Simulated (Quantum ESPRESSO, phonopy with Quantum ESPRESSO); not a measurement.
# AlP (F-43m): a volume series of phonon spectra, part 6 of 8

Which modes of AlP drive its thermal expansion?

Measurements to reproduce:
- heat capacity C_P per formula unit 42 J/mol/K and bulk modulus 86 GPa near room temperature (given in “High-Throughput Prediction of Finite-Temperature Properties using the Quasi-Harmonic Approximation”, 2016, arXiv:1603.06924)

Quantum ESPRESSO 7.5; DFT PBE, scalar-relativistic, plane waves, GBRV ultrasoft pseudopotentials.

So far. Step 5 (Zone-centre response): The Born charges sum to zero within 0.044 e; the rest is removed before use. Acoustic frequencies in this log differ from zero by the error of the sum rule, which ph.x does not impose. Step 6 (Forces on a displaced cell): At this level the gap is 1.63 eV on the k-mesh of the self-consistent run, which can miss the band edges.

The database entry behind the starting cell differs from later determinations by our own check (0.1 to 0.3 % short, probably kX units), so it need not match the best structure at ambient conditions.

## Step 8: Lattice dynamics at this volume, V/V0 1

This step: DFT PBE, scalar-relativistic, plane waves, GBRV ultrasoft pseudopotentials (phonopy with Quantum ESPRESSO 4.10.0 / 7.5).

Elapsed: 11 min, on 8 threads of Arm Neoverse V2, shared host.

Numbers from this step:

```
point group                              : -43m
highest frequency                        : 481.9 cm⁻¹
Debye temperature from the second moment : 598 K
lowest frequency on the path             : 0 cm⁻¹
zero-point energy                        : 0.1104 eV/cell
Γ frequencies                            : 0, 0, 0, 427.2, 427.2, 427.2 cm⁻¹ (negative: imaginary)
```

Phonopy, LO-TO term from ph.x's tensors. Phonon branches along the path, in cm⁻¹:

```csv
point,branch 1,branch 2,branch 3,branch 4,branch 5,branch 6
Γ,0,0,0,427,427,482
halfway,116,116,212,410,410,461
X,148,148,353,391,391,398
halfway,148,163,342,381,392,407
U,145,192,323,364,396,418
jump to K,145,192,323,364,396,418
halfway,95,142,222,416,418,438
Γ,0,0,0,427,427,482
halfway,83,83,209,419,419,454
L,111,111,335,387,409,409
halfway,136,174,314,370,405,418
W,175,178,320,359,406,408
halfway,161,162,335,373,400,405
X,148,148,353,391,391,398
```

The phonon branches as a text plot (rows in cm⁻¹):

```
    472 |*****                     *********
    452 |     ****               **         *
    432 |****     *        ***  *  ********* **
    412 |    ***** **  **** *******         ********************
    392 |         **********                    ****         ****
    371 |              *******                      *****   ***
    351 |            ***                                 ***  ***
    331 |          **   ***                      ****       **
    311 |                  *                    *    *******
    291 |         *         **                 *
    271 |
    251 |       **            **             **
    231 |                       *
    211 |     **           *                *
    191 |                ** **                         ***
    171 |    *         **     ** **        *          *  *****
    151 |         *********     *                    * **     ***
    131 |       **         ***     **               ***
    110 |  ** **              ** **      **    ******
     90 |    *                  *           ***
     70 |  **                    *****     *
     50 | *                        **   ***
     30 | *                          *  *
     10 |*                            **
         Γ           X  U|K            Γ         L        W     X
```

Harmonic. Thermo, by row:

```csv
T (K),F_vib (meV/atom),S (J/mol-atom/K),C_V (J/mol-atom/K)
0,55.18,0,0
50,55.03,1.119,2.941
100,53.53,4.898,8.563
150,49.85,9.346,13.5
200,43.85,13.74,16.99
250,35.66,17.8,19.25
300,25.48,21.44,20.72
350,13.5,24.72,21.71
400,-0.08,27.66,22.4
450,-15.12,30.33,22.89
500,-31.48,32.76,23.26
550,-49.04,34.99,23.54
600,-67.72,37.05,23.75
650,-87.42,38.96,23.92
700,-108.1,40.74,24.06
750,-129.6,42.4,24.17
800,-152,43.96,24.26
850,-175.2,45.44,24.34
900,-199.1,46.83,24.4
950,-223.7,48.15,24.45
1000,-249,49.41,24.5
```

The modes has structure finer than the step of the table below, so its rows give means over 20 cm⁻¹, whole bins alone (the curve runs from -10 to 505 cm⁻¹). Peaks (cm⁻¹: height): Al 148.8: 0.0159, 414.5: 0.0464; P 145.6: 0.0145, 314.1: 0.0148, 414.5: 0.0448.

Phonopy on the run's constants, 17x17x17 mesh, Gaussian sigma 3.7 cm⁻¹. Modes against wavenumber; means over each step; values in 1/cm⁻¹/cell:

```csv
wavenumber (cm⁻¹),Al,P
0,1.5e-5,1.8e-5
20,1.1e-4,1.3e-4
40,4.3e-4,4.9e-4
60,9.9e-4,0.00114
80,0.00208,0.00236
100,0.00477,0.00527
120,0.0100,0.0105
140,0.0141,0.0135
160,0.0102,0.00905
180,0.00792,0.00674
200,0.00309,0.00276
220,0.00103,0.00141
240,0.00135,0.00191
260,0.00180,0.00267
280,0.00253,0.00411
300,0.00383,0.00825
320,0.00295,0.0102
340,3.1e-4,0.00199
360,0.00649,0.00181
380,0.0107,0.00555
400,0.0254,0.0242
420,0.0318,0.0301
440,0.00441,0.00306
460,0.00282,0.00211
480,9.3e-4,7.6e-4
```

No LO-TO term. The modes at Γ (shares of kinetic energy by element, %):

```csv
mode,frequency (cm⁻¹),symmetry,Al %,P %
1,0.0,T2,47,53
2,0.0,T2,47,53
3,0.0,T2,47,53
4,427.2,T2,53,47
5,427.2,T2,53,47
6,427.2,T2,53,47
```

Displacements in mode 6 (427.2 cm⁻¹), the largest set to 1:
```
Al1  1.00  0.00  0.00
P2  -0.87  0.00  0.00
```

No mode is imaginary beyond numerical noise along the path.

The time given is that of the 2 pw.x runs on displaced cells behind this step.

The supercell is 9.5 Å across at its narrowest and was not tested against a larger one: only its own wavevectors are exact, and acoustic branches between them, with the entropy at low temperature, can be off.

## Step 9: Self-consistent run, V/V0 1.015

A tight ground state at this cell gives the energy of this member; its pressure is the stress at this cutoff, which can carry an offset from the finite basis.

This step: DFT PBE, scalar-relativistic, plane waves, GBRV ultrasoft pseudopotentials (Quantum ESPRESSO 7.5).

System of this step: AlP. It takes space group F-43m (No. 216, cubic). Conventional cell: a = 5.533 Å, b = 5.533 Å, c = 5.533 Å, α = 90.00°, β = 90.00°, γ = 90.00°. Nearest to Al lie 4 P at 2.40 Å. Nearest to P lie 4 Al at 2.40 Å. Farther neighbours are not listed.

Contents of scf.in:

```
 &control
    calculation='scf',
    prefix='x',
    outdir='./tmp',
    pseudo_dir='./pseudo',
    tprnfor=.true.,
    tstress=.true.,
 /
 &system
    ibrav=0,
    nat=2,
    ntyp=2,
    ecutwfc=40.0,
    ecutrho=240.0,
    occupations='fixed',
    nbnd=6,
 /
 &electrons
    conv_thr=1.0d-12,
    mixing_beta=0.7,
    electron_maxstep=100,
 /
ATOMIC_SPECIES
 Al     26.9815  Al.upf
 P      30.9738  P.upf
CELL_PARAMETERS angstrom
     0.000000000    2.766404073    2.766404073
     2.766404073    0.000000000    2.766404073
     2.766404073    2.766404073    0.000000000
ATOMIC_POSITIONS crystal
 Al     0.000000000   0.000000000   0.000000000
 P      0.250000000   0.250000000   0.250000000
K_POINTS automatic
 8 8 8 0 0 0
```

Launch:

```
OMP_NUM_THREADS=1 mpirun -n 8 pw.x -nk 8 -in scf.in > scf.out
```

The program printed:

```text
[banner, memory and clock lines left out]
Program PWSCF v.7.5

     Message from routine setup:
     using ibrav=0 with symmetry is DISCOURAGED, use correct ibrav instead

     G-vector sticks info

     bravais-lattice index     =            0
     lattice parameter (alat)  =       7.3931  a.u.
     unit-cell volume          =     285.7416 (a.u.)^3
     number of atoms/cell      =            2
     number of atomic types    =            2
     number of electrons       =         8.00
[...]
atom    2 type  2   force =    -0.00000000    0.00000000    0.00000000

     Total force =     0.000000     Total SCF correction =     0.000000

     Computing stress (Cartesian axis) and pressure

          total   stress  (Ry/bohr**3)                   (kbar)     P=      -11.87
[...]
-0.00000000  -0.00008072  -0.00000000           -0.00      -11.87       -0.00
  -0.00000000  -0.00000000  -0.00008072           -0.00       -0.00      -11.87

     XML data file, charge density, pseudopotentials, collected wavefunctions
[key lines of the parts left out:]
!    total energy              =     -22.31761594 Ry
convergence has been achieved in  10 iterations
```

The job ended after 1.9 s (8 MPI ranks; 14 s of CPU time).

At this level the gap is 1.66 eV on the k-mesh of the self-consistent run, which can miss the band edges.

## Step 10: Born charges and dielectric tensor

In a polar crystal the Born charges and ε∞ give the long-range dipole term that a finite supercell misses. They are those of this k-mesh and were not tested on a denser one; where the gap is small they converge slowly, and the LO modes with them.

Contents of ph.in:

```
phonons
 &inputph
    prefix='x',
    outdir='./tmp',
    fildyn='x.dyn',
    tr2_ph=1.0d-18,
    epsil=.true.,
 /
0.000000000 0.000000000 0.000000000
```

scf.in is that of step 9.

Launch:

```
OMP_NUM_THREADS=1 mpirun -n 8 ph.x -nk 8 -in ph.in > ph.out
```

The program printed:

```text
[banner, memory and clock lines left out]
Program PHONON v.7.5

     ./tmp/x.save/

     IMPORTANT: XC functional enforced from input :
     Exchange-correlation= PBE
                           (   1   4   3   4   0   0   0)
     Any further DFT definition will be discarded
     Please, verify this is what you really want

     G-vector sticks info

     Reading collected, re-writing distributed wavefunctions in ./tmp/

     Number and degeneracy of irreps per q-point
       N         xq(1)         xq(2)         xq(3)   N irreps
[...]
freq (    1) =      -0.122363 [THz] =      -4.081598 [cm-1]
     freq (    2) =      -0.122363 [THz] =      -4.081598 [cm-1]
     freq (    3) =      -0.122363 [THz] =      -4.081598 [cm-1]
     freq (    4) =      12.572700 [THz] =     419.380145 [cm-1]
     freq (    5) =      12.572700 [THz] =     419.380145 [cm-1]
     freq (    6) =      12.572700 [THz] =     419.380145 [cm-1]
 **************************************************************************

     Mode symmetry, T_d (-43m)  point group:

     freq (   1-   3) =         -4.1  [cm-1]   --> T_2  G_15 P_4   I+R
     freq (   4-   6) =        419.4  [cm-1]   --> T_2  G_15 P_4   I+R
```

The job ended after 17 s (8 MPI ranks).

The Born charges sum to zero within 0.044 e; the rest is removed before use. Acoustic frequencies in this log differ from zero by the error of the sum rule, which ph.x does not impose.

## Step 11: Forces on a displaced cell

One atom (for the harmonic constants) or a pair of atoms (for the cubic ones) is moved by a few hundredths of an ångström; the forces on all atoms give a column of force constants. The threshold is tight because the forces are small.

System of this step: AlP. The cell holds 54 atoms: 27 Al and 27 P. Cell: a = 11.737 Å, b = 11.737 Å, c = 11.737 Å, α = 60.0°, β = 60.0°, γ = 60.0°. It derives from AlP, repeated 3×3×3.

Contents of disp-00001.in:

```
 &control
    calculation='scf',
    prefix='x',
    outdir='./tmp',
    pseudo_dir='./pseudo',
    tprnfor=.true.,
    disk_io='none',
 /
 &system
    ibrav=0,
    nat=54,
    ntyp=2,
    ecutwfc=40.0,
    ecutrho=240.0,
    occupations='fixed',
    nbnd=110,
 /
 &electrons
    conv_thr=1.0d-11,
    mixing_beta=0.7,
    electron_maxstep=100,
 /
ATOMIC_SPECIES
 Al     26.9815  Al.upf
 P      30.9738  P.upf
CELL_PARAMETERS angstrom
     0.000000000    8.299212219    8.299212219
     8.299212219    0.000000000    8.299212219
     8.299212219    8.299212219    0.000000000
ATOMIC_POSITIONS crystal
 Al     0.001704033   0.000000000   0.000000000
 Al     0.333333333   0.000000000   0.000000000
 Al     0.666666667   0.000000000   0.000000000
 Al     0.000000000   0.333333333   0.000000000
 Al     0.333333333   0.333333333   0.000000000
 Al     0.666666667   0.333333333   0.000000000
 Al     0.000000000   0.666666667   0.000000000
 Al     0.333333333   0.666666667   0.000000000
 Al     0.666666667   0.666666667   0.000000000
 Al     0.000000000   0.000000000   0.333333333
 Al     0.333333333   0.000000000   0.333333333
 Al     0.666666667   0.000000000   0.333333333
 Al     0.000000000   0.333333333   0.333333333
 Al     0.333333333   0.333333333   0.333333333
 Al     0.666666667   0.333333333   0.333333333
 Al     0.000000000   0.666666667   0.333333333
 Al     0.333333333   0.666666667   0.333333333
 Al     0.666666667   0.666666667   0.333333333
 Al     0.000000000   0.000000000   0.666666667
 Al     0.333333333   0.000000000   0.666666667
 Al     0.666666667   0.000000000   0.666666667
 Al     0.000000000   0.333333333   0.666666667
 Al     0.333333333   0.333333333   0.666666667
 Al     0.666666667   0.333333333   0.666666667
 Al     0.000000000   0.666666667   0.666666667
 Al     0.333333333   0.666666667   0.666666667
 Al     0.666666667   0.666666667   0.666666667
 P      0.083333333   0.083333333   0.083333333
 P      0.416666667   0.083333333   0.083333333
 P      0.750000000   0.083333333   0.083333333
 P      0.083333333   0.416666667   0.083333333
 P      0.416666667   0.416666667   0.083333333
 P      0.750000000   0.416666667   0.083333333
 P      0.083333333   0.750000000   0.083333333
 P      0.416666667   0.750000000   0.083333333
 P      0.750000000   0.750000000   0.083333333
 P      0.083333333   0.083333333   0.416666667
 P      0.416666667   0.083333333   0.416666667
 P      0.750000000   0.083333333   0.416666667
 P      0.083333333   0.416666667   0.416666667
 P      0.416666667   0.416666667   0.416666667
 P      0.750000000   0.416666667   0.416666667
 P      0.083333333   0.750000000   0.416666667
 P      0.416666667   0.750000000   0.416666667
 P      0.750000000   0.750000000   0.416666667
 P      0.083333333   0.083333333   0.750000000
 P      0.416666667   0.083333333   0.750000000
 P      0.750000000   0.083333333   0.750000000
 P      0.083333333   0.416666667   0.750000000
 P      0.416666667   0.416666667   0.750000000
 P      0.750000000   0.416666667   0.750000000
 P      0.083333333   0.750000000   0.750000000
 P      0.416666667   0.750000000   0.750000000
 P      0.750000000   0.750000000   0.750000000
K_POINTS automatic
 2 2 2 0 0 0
```

Launch:

```
OMP_NUM_THREADS=1 mpirun -n 4 pw.x -nk 4 -in disp-00001.in > disp-00001.out
```

The program printed:

```text
[banner, memory and clock lines left out]
Program PWSCF v.7.5

     Message from routine setup:
     using ibrav=0 with symmetry is DISCOURAGED, use correct ibrav instead

     G-vector sticks info

     bravais-lattice index     =            0
     lattice parameter (alat)  =      22.1794  a.u.
     unit-cell volume          =    7715.0227 (a.u.)^3
     number of atoms/cell      =           54
     number of atomic types    =            2
     number of electrons       =       216.00
[...]
atom    1 type  1   force =    -0.00020612   -0.00558033   -0.00558033
     atom    2 type  1   force =    -0.00017796    0.00039291    0.00039291
     atom    3 type  1   force =     0.00018170    0.00038756    0.00038756
[...]
atom   53 type  2   force =     0.00003261    0.00000873    0.00000873
     atom   54 type  2   force =     0.00000003   -0.00001040   -0.00001040

     Total force =     0.009594     Total SCF correction =     0.000004
     Message from routine punch:
     Nothing written, as per user request (disk_io='none')
[key lines of the parts left out:]
!    total energy              =    -602.56089808 Ry
convergence has been achieved in  16 iterations
```

Wall time 12 min (4 MPI ranks); 49 min of CPU time.

## Step 12: Lattice dynamics at this volume, V/V0 1.015

This step: DFT PBE, scalar-relativistic, plane waves, GBRV ultrasoft pseudopotentials (phonopy with Quantum ESPRESSO 4.10.0 / 7.5).

It took 12 min on 8 threads.

Phonopy, LO-TO term from ph.x's tensors. Phonon branches along the path, in cm⁻¹:

```csv
point,branch 1,branch 2,branch 3,branch 4,branch 5,branch 6
Γ,0,0,0,420,420,475
halfway,117,117,209,401,401,454
X,150,150,347,381,381,393
halfway,150,164,336,374,382,398
U,148,193,318,357,386,409
jump to K,148,193,318,357,386,409
halfway,96,142,219,408,410,431
Γ,0,0,0,420,420,475
halfway,84,84,206,411,411,447
L,113,113,332,378,400,400
halfway,138,175,311,362,396,408
W,176,180,314,353,397,398
halfway,162,164,330,367,391,396
X,150,150,347,381,381,393
```

The phonon branches as a text plot (rows in cm⁻¹):

```
    465 |*****                     *********
    445 |     ****               **         *
    425 |**       *             *  ********  **
    405 |  *****   **  **************      *******************
    386 |       ************                    ****   ***  *****
    366 |              **** **                      ****    ***
    346 |            ***   *                            ****   **
    326 |          **   ***                      *****      ***
    307 |                  *                    *     ******
    287 |         *         **                 *
    267 |
    247 |       **            **             **
    227 |                       *
    208 |     **           *                *
    188 |                ** **                         *****
    168 |    *         **     ** **        *          *  ******
    148 |         **********    *                    * **     ***
    129 |       **          **     **             *****
    109 |  ** **              ** **      **    *****
     89 |    *                  *           ***
     69 |  **                    *****     *
     49 | *                        **   ***
     30 | *                          *  *
     10 |*                            **
         Γ           X  U|K            Γ         L        W     X
```

No mode is imaginary beyond numerical noise along the path. The highest zone-centre mode (no LO–TO term) moved by -1.8 % for a volume change of +1.5 %.

The time given is that of the 2 pw.x runs on displaced cells behind this step.

## Step 13: Ground state at this cell, V/V0 0.985

A tight ground state at this cell gives the energy of this member; its pressure is the stress at this cutoff, which can carry an offset from the finite basis.

This step: DFT PBE, scalar-relativistic, plane waves, GBRV ultrasoft pseudopotentials (Quantum ESPRESSO 7.5).

System of this step: AlP. It takes space group F-43m (No. 216, cubic). The conventional cell has a = 5.478 Å, b = 5.478 Å, c = 5.478 Å, α = 90.00°, β = 90.00°, γ = 90.00°. Al has 4 P at 2.37 Å nearest. Nearest to P lie 4 Al at 2.37 Å. Farther neighbours are not listed.

scf.in: that of step 10 with these lines changed.

```diff
@@ -26,5 +26,5 @@
 CELL_PARAMETERS angstrom
-     0.000000000    2.766404073    2.766404073
-     2.766404073    0.000000000    2.766404073
-     2.766404073    2.766404073    0.000000000
+     0.000000000    2.738875838    2.738875838
+     2.738875838    0.000000000    2.738875838
+     2.738875838    2.738875838    0.000000000
 ATOMIC_POSITIONS crystal
```

Launch:

```
OMP_NUM_THREADS=1 mpirun -n 8 pw.x -nk 8 -in scf.in > scf.out
```

The program printed:

```text
[banner, memory and clock lines left out]
Program PWSCF v.7.5

     Message from routine setup:
     using ibrav=0 with symmetry is DISCOURAGED, use correct ibrav instead

     G-vector sticks info

     bravais-lattice index     =            0
     lattice parameter (alat)  =       7.3196  a.u.
     unit-cell volume          =     277.2960 (a.u.)^3
     number of atoms/cell      =            2
     number of atomic types    =            2
     number of electrons       =         8.00
[...]
atom    2 type  2   force =    -0.00000000    0.00000000    0.00000000

     Total force =     0.000000     Total SCF correction =     0.000000

     Computing stress (Cartesian axis) and pressure

          total   stress  (Ry/bohr**3)                   (kbar)     P=       12.91
[...]
0.00000000   0.00008774   0.00000000            0.00       12.91        0.00
   0.00000000   0.00000000   0.00008774            0.00        0.00       12.91

     XML data file, charge density, pseudopotentials, collected wavefunctions
[key lines of the parts left out:]
!    total energy              =     -22.31759950 Ry
convergence has been achieved in  10 iterations
```

Run time: 1.9 s. Hardware: 8 MPI ranks.

The run ends at a pressure of 1.29 GPa.

## Step 14: Zone-centre response

In a polar crystal the Born charges and ε∞ give the long-range dipole term that a finite supercell misses. They are those of this k-mesh and were not tested on a denser one; where the gap is small they converge slowly, and the LO modes with them.

ph.in is that of step 10.

scf.in is that of step 13.

Launch:

```
OMP_NUM_THREADS=1 mpirun -n 8 ph.x -nk 8 -in ph.in > ph.out
```

The program printed:

```text
[banner, memory and clock lines left out]
Program PHONON v.7.5

     ./tmp/x.save/

     IMPORTANT: XC functional enforced from input :
     Exchange-correlation= PBE
                           (   1   4   3   4   0   0   0)
     Any further DFT definition will be discarded
     Please, verify this is what you really want

     G-vector sticks info

     Reading collected, re-writing distributed wavefunctions in ./tmp/

     Number and degeneracy of irreps per q-point
       N         xq(1)         xq(2)         xq(3)   N irreps
[...]
freq (    1) =      -0.089579 [THz] =      -2.988049 [cm-1]
     freq (    2) =      -0.089579 [THz] =      -2.988049 [cm-1]
     freq (    3) =      -0.089579 [THz] =      -2.988049 [cm-1]
     freq (    4) =      13.036598 [THz] =     434.854106 [cm-1]
     freq (    5) =      13.036598 [THz] =     434.854106 [cm-1]
     freq (    6) =      13.036598 [THz] =     434.854106 [cm-1]
 **************************************************************************

     Mode symmetry, T_d (-43m)  point group:

     freq (   1-   3) =         -3.0  [cm-1]   --> T_2  G_15 P_4   I+R
     freq (   4-   6) =        434.9  [cm-1]   --> T_2  G_15 P_4   I+R
```

Run time: 16 s. Hardware: 8 MPI ranks.

ε∞:

```
8.34 0.00 0.00
0.00 8.34 0.00
0.00 0.00 8.34
```

The Born charges sum to zero within 0.044 e; the rest is removed before use. Acoustic frequencies in this log differ from zero by the error of the sum rule, which ph.x does not impose.

[end of part 6 of 8]

[Logs are printed without paths, hosts, clocks, repeated set-up lines and the standing remarks that a program may print on its own settings, such as how far it seeks lower states.]

[Hosts, paths, dates, database ids (printed as entryN), source tags and the programs' standing remarks are cut or masked in the printed files.]

[A step with changed settings may run another functional than the one named; its input shows which.]

[Of the runs on displaced cells, only some may be shown.]
